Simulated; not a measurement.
Entries from a set of simulations; values are calculated unless marked as measured. Some values are withheld and marked by numbers in brackets.

```xyz
5
Lattice="-1.950 1.950 4.950 1.950 -1.950 4.950 1.950 1.950 -4.950" Properties=species:S:1:pos:R:3 pbc="T T T" subject="GdFe2Si2: parallel and opposed starts" method="PBEsol with U = 6 eV on Gd f; plane-wave spin-polarised DFT, collinear, default PAW files, self-consistent single point (and 2 further levels or steps)" program="unnamed code" settings_of_one_run="cutoff 420 eV, 12×12×12 k-mesh, Fermi-Dirac occupations, smearing width 0.1 eV, start orbitals atoms, PAW set soft 2" cost="6 runs, 31 min in all on 8 threads of Intel Xeon at 2.70GHz, shared host (the runs of this entry)" notes="In doubt: couplings from runs with rigid moments are approximate, which bears on exchange couplings and what follows from them; warnings of the run leave room for a lower electronic state (in some of the runs), so energies may not be the lowest and differences between runs may mislead. Functional: PBEsol with U = 6 eV on Gd f. The cell is a computed entry of a database, at its computed volume; whether it is the phase that this substance takes at low temperature was not checked, so the results belong to this structure alone. The 4f shell is half filled, so it carries no orbital moment to first order." lowest_state_found="ferrimagnetic (initial ferri ++−)" largest_site_moment_in_that_state="[1]" net_moment_a_cell_in_that_state="6.17 μB"
Gd    0.000    0.000    0.000
Fe    1.950    0.000    2.475
Fe    0.000    1.950    2.475
Si    0.000    0.000    3.660
Si    0.000    0.000    6.239
```

**Question.** What are the withheld values?

[1] largest site moment in that state (GdFe2Si2): 7.08 μB. Of the runs that finished, the ferrimagnetic state from the start «ferri ++−» lies lowest, with moments up to 7.08 μB.

[Logs and program files are shortened in this print: banners, set-up blocks, solver, clock and traceback lines can be left out without a mark of their own.]

[Logs are printed without paths, hosts, clocks, repeated set-up lines and the standing remarks that a program may print on its own settings, such as how far it seeks lower states.]

[Hosts, paths, dates, database ids (printed as entryN), source tags and the programs' standing remarks are cut or masked in the printed files.]

[Where a cell is said to come from a database of computed structures, the database is the Materials Project.]
